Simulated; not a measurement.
# Bands by layer and vacuum level of bilayer GaS, part 2 of 3

How far below the vacuum do the levels of bilayer GaS lie, and where along the normal do they sit?

DFT, PBE, plane-wave PAW, default files, scalar-relativistic.

So far, gap on the k-mesh (eV): step 2 (the crystal that the slab is cut from) 1.58.

## 4. Bands by layer (continued)

The DOS has structure finer than the step of the table below, so its rows give means over 1 eV, whole bins alone (the curve runs from -16.6 to 5.62 eV). Peaks (eV: height): total -14.4: 84.9; S 3p -6.1: 2.64, -3.8: 4.35, -2.0: 7.68, -0.5: 2.49; Ga 4p -3.8: 1.99, 2.7: 2.46, 4.7: 4.15, 5.4: 6.08; S 3s -14.7: 2.65, -11.9: 5.40, -6.2: 0.806; Ga 4s -6.9: 2.51, -6.2: 2.82, -4.1: 0.453, 3.4: 2.92.

The DOS by E, zero at the valence-band maximum; means over each step; values in states/eV/cell:

```
E (eV)   total    S 3p    Ga 4p     S 3s   Ga 4s    Ga 3d
   -16       0       0        0        0       0        0
   -15    11.1  0.0521    0.138    0.655  0.0419     10.2
   -14    29.2  0.0955   0.0765    0.258  0.0982     28.6
   -13    2.70  0.0520    0.471     1.45   0.367    0.351
   -12    5.05  0.0502    0.878     3.25   0.222    0.644
   -11  0.0267  7.3e-5  0.00411   0.0188  1.7e-4  0.00357
   -10       0       0        0        0       0        0
    -9       0       0        0        0       0        0
    -8       0       0        0        0       0        0
    -7    2.11   0.760    0.118   0.0894    1.11   0.0101
    -6    3.90    1.49    0.655    0.325    1.39   0.0170
    -5    1.01   0.529   0.0978   0.0951   0.271  0.00685
    -4    3.80    2.30    0.974    0.163   0.319   0.0192
    -3    5.55    3.90     1.28    0.119   0.171   0.0338
    -2    7.22    5.67     1.19    0.110   0.150   0.0479
    -1    3.49    2.23    0.898   0.0350   0.256   0.0186
     0   0.924   0.649    0.175  0.00677  0.0678  0.00426
     1       0       0        0        0       0        0
     2    1.04   0.284    0.448   0.0865   0.129  0.00423
     3    5.46    1.71     1.51    0.292    1.54   0.0132
     4    2.31   0.528    0.811    0.127   0.589  0.00297
     5    7.53    1.18     4.06    0.351   0.341  0.00981
```

Simulated valence spectra by photon energy, shown to 13 eV, since a deeper line would dwarf them at some energies; the 100 % can be that line's tail at the edge; this run's widths, added to any smearing of the DOS itself: Gaussian 0.2 eV, Lorentzian 0.1 eV plus 0.05 an eV of depth. Table of intensity by binding energy, zero at the valence-band maximum; values in % of the maximum within 13 eV:

```
binding energy (eV)  21.2 eV  100 eV  150 eV  1486.7 eV  8047.8 eV
                 -1    0.954    1.21    1.11       1.10      0.763
                  0     12.1    6.53    5.17       6.13       5.66
                  1     32.0    16.2    12.5       16.0       16.6
                  2     92.3    45.3    34.5       37.5       25.3
                  3     55.8    28.1    21.5       25.4       20.6
                  4     35.9    19.0    15.0       22.1       26.9
                  5     10.4    8.17    6.76       10.9       18.0
                  6     25.2    18.2    14.6       31.5       65.8
                  7     12.9    11.8    10.0       21.2       48.3
                  8     1.46    5.42    5.28       5.76       5.96
                  9    0.611    6.85    6.83       6.54       4.41
                 10    0.362    10.5    10.5       10.1       6.57
                 11        -    20.5    20.1       22.4       19.0
                 12        -    62.2    59.3       85.0       99.2
```

Maxima picked by a test of local sharpness, so broad peaks and shoulders can be missing; peaks within 0.45 eV of a curve's cut are left out. Valence peaks, by row:

```
photon energy (eV)  binding energy (eV)  height (% of the maximum within 13 eV)  main shell  its share (%)
              21.2                6.107                                   26.48        S 3p          87.44
              21.2                3.607                                   51.07        S 3p          87.94
              21.2                2.157                                     100        S 3p           94.5
              21.2               0.5574                                   32.48        S 3p          91.14
               100                14.36                                   841.6       Ga 3d          99.42
               100                6.157                                   19.42        S 3p           56.1
               100                2.207                                   50.21        S 3p          90.89
               100               0.5574                                   16.45        S 3p          86.83
               150                14.36                                   862.4       Ga 3d          99.57
               150                6.157                                   15.64        S 3p          51.25
               150                2.157                                   37.86        S 3p          88.31
               150               0.5574                                    12.6        S 3p          83.05
              1487                14.36                                   666.1       Ga 3d          98.03
              1487                12.16                                    87.1        S 3s          49.98
              1487                6.157                                   35.69       Ga 4s          46.21
              1487                3.657                                   28.19        S 3p          49.85
              1487                2.157                                   40.07        S 3p          72.24
              1487               0.5574                                   15.62        S 3p          58.09
              8048                14.41                                     139       Ga 3d           81.7
              8048                12.06                                     100        S 3s          82.85
              8048                6.207                                   76.88       Ga 4s          75.32
              8048                3.707                                   30.62       Ga 4s           41.9
              8048                2.207                                   26.88        S 3p          40.79
              8048                1.457                                   24.07       Ga 4s          42.95
              8048               0.6074                                   16.21       Ga 4s           54.8
```

From the valence-band maximum. Planar mean, electrostatic potential against z:

z (Å), planar mean, electrostatic potential (eV) and a bar from the least value:
```
        0       5.94 ##############################
        1       5.94 ##############################
        2       5.94 ##############################
        3       5.94 ##############################
        4       5.94 ##############################
        5       5.93 ##############################
        6       5.58 #############################
        7      -1.47 ##############
        8      -7.80 
        9      -3.36 ##########
       10       2.21 ######################
       11      -4.78 #######
       12      -7.05 ##
       13       2.71 #######################
       14       4.88 ############################
       15      -4.82 ######
       16      -6.27 ###
       17      -0.89 ###############
       18       0.15 #################
       19      -5.69 #####
       20      -5.48 #####
       21       4.69 ###########################
       22       5.89 ##############################
       23       5.94 ##############################
       24       5.94 ##############################
       25       5.94 ##############################
       26       5.94 ##############################
       27       5.94 ##############################
```

Shapes are the site's partial DOS without matrix elements, which overweights lines from ligand s bands. The intensity by emission energy less the core level's binding energy, zero at the valence-band maximum; read off at these points; 7 of 10 lines; values in % of the unpolarised maximum:

```
emission energy less the core level's binding energy (eV)  S K-beta  S K-beta, E along x  S K-beta, E along y  S K-beta, E along z  S L2,3  Ga K-beta valence  Ga K-beta valence, E along x
                                                    -16.0     0.603                0.585                0.585                0.640    4.74               8.24                          8.78
                                                    -15.0      1.37                 1.29                 1.29                 1.51    20.1               14.3                          15.3
                                                    -14.0      1.75                 1.79                 1.79                 1.65    27.5               22.6                          23.9
                                                    -13.0      1.55                 1.64                 1.64                 1.35    61.8               34.0                          37.4
                                                    -12.0      1.47                 1.60                 1.60                 1.23    98.3               37.3                          43.7
                                                    -11.0      1.19                 1.30                 1.30                0.984    25.0               24.6                          28.6
                                                    -10.0      1.42                 1.59                 1.59                 1.08    5.63               15.2                          16.1
                                                     -9.0      2.22                 2.59                 2.59                 1.47    2.69               13.2                          12.1
                                                     -8.0      5.01                 6.29                 6.29                 2.45    2.03               17.1                          13.3
                                                     -7.0      16.5                 21.5                 21.5                 6.45    6.20               29.0                          19.1
                                                     -6.0      25.5                 32.3                 32.3                 12.0    12.5               41.6                          26.7
                                                     -5.0      22.4                 26.5                 26.5                 14.2    5.44               49.3                          40.9
                                                     -4.0      46.7                 46.1                 46.1                 47.8    7.40               76.5                          73.0
                                                     -3.0      79.3                 74.4                 74.4                 89.1    5.87               98.3                          97.2
                                                     -2.3      99.8                 89.3                 89.3                  121    5.89               98.9                          94.5
                                                     -2.2      99.7                 89.1                 89.1                  121    5.82               98.1                          92.4
                                                     -2.0      96.4                 86.4                 86.4                  117    5.38               95.9                          87.0
                                                     -1.0      51.7                 42.3                 42.3                 70.4    2.01               72.9                          48.6
                                                      0.0      20.6                 10.2                 10.2                 41.5   0.655               39.8                          22.4
                                                      1.0      5.26                 3.62                 3.62                 8.53   0.231               18.7                          11.6
```

Sums over each group's atoms; left-over states aren't shared out by site. Site centres, by row:

```
       group  element  shell  occupied states  centre of occupied part (eV)  centre up to the window's top (eV)
     layer 1        S     3s            1.644                        -11.49                              -9.612
     layer 1        S     3p            4.447                        -3.048                              -1.784
     layer 2       Ga     4s            1.114                        -6.555                              -2.766
     layer 2       Ga     4p            1.727                        -5.189                             -0.1119
     layer 2       Ga     3d            9.988                        -14.27                              -14.26
     layer 3       Ga     4s            1.117                        -6.563                                -2.8
     layer 3       Ga     4p            1.751                        -5.191                             -0.1641
     layer 3       Ga     3d            9.987                        -14.29                              -14.28
other layers        S     3s            4.931                         -11.5                              -9.638
other layers        S     3p            13.32                        -3.093                               -1.82
other layers       Ga     4s            2.231                        -6.559                              -2.783
other layers       Ga     4p            3.478                         -5.19                             -0.1381
other layers       Ga     3d            19.97                        -14.28                              -14.27
```

Window up to 5.6 eV. Shell moments, by row:

```
element  shell  occupied states an atom  centre of occupied part (eV)  rms width of occupied part (eV)  centre up to the window's top (eV)  rms width up to the window's top (eV)
      S     3s                    1.644                        -11.49                            3.024                              -9.631                                  5.789
      S     3p                    4.443                        -3.082                            2.081                              -1.811                                  3.311
     Ga     4s                    1.116                        -6.559                            3.326                              -2.783                                  5.565
     Ga     4p                    1.739                         -5.19                              4.3                             -0.1381                                  5.698
     Ga     3d                    9.987                        -14.28                           0.8017                              -14.27                                 0.9498
```

The spectra weight each projected shell by its atomic cross section (Dirac–Hartree–Slater) and angular factor, for unpolarised light with the analyser at 60° from the beam. Broadening, on top of any smearing of the DOS itself: a Gaussian of 0.2 eV and a Lorentzian of 0.1 eV plus 0.05 times the binding energy (full widths), Fermi edge at 300 K. Each atom is damped by exp[−depth/(λ cos θ)], θ = 60° from the normal, λ from the universal curve. Curves are cut 10 eV under the photon energy, above any shell that the free atom's threshold puts out of reach, or at the lower edge of the window: 10.9 eV at 21.2 eV, 16.6 eV at 100 eV, 16.6 eV at 150 eV, 16.6 eV at 1486.7 eV and 16.6 eV at 8047.8 eV. Dipole terms alone, which is rough above 3 keV; no background, satellites or final-state effects.

Share of each shell in the spectrum's area (%), by photon energy:

```
shell  21.2 eV  100 eV  150 eV  1486.7 eV  8047.8 eV
 S 3s      0.0     2.9     2.2        9.3       35.5
 S 3p     91.3     8.4     6.2        6.2        4.9
Ga 4s      0.2     0.5     0.4        3.7       26.5
Ga 4p      8.5     0.2     0.2        2.1        4.6
Ga 3d      0.0    88.0    90.9       78.7       28.4
```

Cross sections used, in Mb an electron:

```
shell  21.2 eV  100 eV  150 eV  1486.7 eV  8047.8 eV
 S 3s        -    0.12   0.067     9.8e-4     1.5e-5
 S 3p      1.1    0.13   0.071     2.5e-4     8.4e-7
Ga 4s   0.0091   0.038   0.022     5.8e-4     1.6e-5
Ga 4p     0.35  0.0097  0.0076     2.1e-4     1.9e-6
Ga 3d        -    0.81    0.57     0.0015     2.2e-6
```

Regions along c: top from 17.6 to 23.9 Å, middle from 11.4 to 16.0 Å.

States with weight above 0.08 nearest the zero at K of the zone, within the window kept, -6.9 to 5.4 eV (levels that the program groups as degenerate share a row):

```
E (eV)  weight, total  weight, top  weight, middle
 -4.53           1.00         0.15            0.51
 -4.42           1.00         0.29            0.30
 -4.12           1.00         0.34            0.26
 -4.01           1.00         0.21            0.45
 -2.57           2.00         0.40            0.76
 -1.99           2.00         0.64            0.48
 -1.59           2.00         0.46            0.54
  2.26           1.00         0.22            0.21
  2.53           1.00         0.27            0.15
  3.56           2.00         0.50            0.56
```

States with weight above 0.08 nearest the zero at Γ of the zone, within the window kept, -6.9 to 5.4 eV (levels that the program groups as degenerate share a row):

```
E (eV)  weight, total  weight, top  weight, middle
 -3.34           1.00         0.25            0.29
 -1.21           2.00         0.13            1.51
 -1.13           2.00         0.56            0.76
 -1.07           2.00         0.87            0.24
 -1.03           2.00         0.44            0.98
 -0.75           1.00         0.25            0.29
 -0.03           1.00         0.26            0.32
  2.17           1.00         0.27            0.33
  2.55           1.00         0.23            0.36
  3.28           1.00         0.23            0.42
```

States with weight above 0.08 nearest the zero at M of the zone, within the window kept, -6.9 to 5.4 eV (levels that the program groups as degenerate share a row):

```
E (eV)  weight, total  weight, top  weight, middle
 -2.42           1.00         0.29            0.32
 -2.29           1.00         0.32            0.28
 -2.27           1.00         0.38            0.20
 -2.19           1.00         0.21            0.49
 -2.05           1.00         0.16            0.47
 -1.68           1.00         0.29            0.18
 -1.40           1.00         0.25            0.25
  2.07           1.00         0.23            0.24
  2.23           1.00         0.15            0.48
  2.37           1.00         0.37            0.10
```

The largest force component on a free atom is 0.080 eV/Å. The relaxation held a dispersion term that this run leaves out, so the two needn't agree; the term doesn't enter the levels.

Measured cost of this study's runs, whether or not they are used above (GaS, 8 atoms, cutoff 420 eV), all on 4 threads of Intel Xeon Platinum 8581C at 2.10GHz (Emerald Rapids), shared host:

| run | level | k-mesh | dense mesh | wall time |
| --- | --- | --- | --- | --- |
| SCF, fields at the nuclei and DOS | PBE | 12×12×2 | 12×12×4 | 6.9 s |
| cell relaxation | PBE+D3(BJ) | 6×6×1 | – | 4.9 s |
| SCF, states at listed k-points, fields at the nuclei and DOS | PBE | 12×12×1 | – | 9.3 s |
| SCF | PBE | 12×12×1 | – | 3.4 s |
| SCF and DOS (altered settings) | PBE, spin-polarised | 12×12×1 | – | 9.7 s |

[end of part 2 of 3]

[Logs are printed without paths, hosts, clocks, repeated set-up lines and the standing remarks that a program may print on its own settings, such as how far it seeks lower states.]

[Hosts, paths, dates, database ids (printed as entryN), source tags and the programs' standing remarks are cut or masked in the printed files.]

[Maps of the electrostatic potential energy from the program leave out the sawtooth potential of an applied field or a dipole correction, so their vacuum need not be flat; work functions include it.]
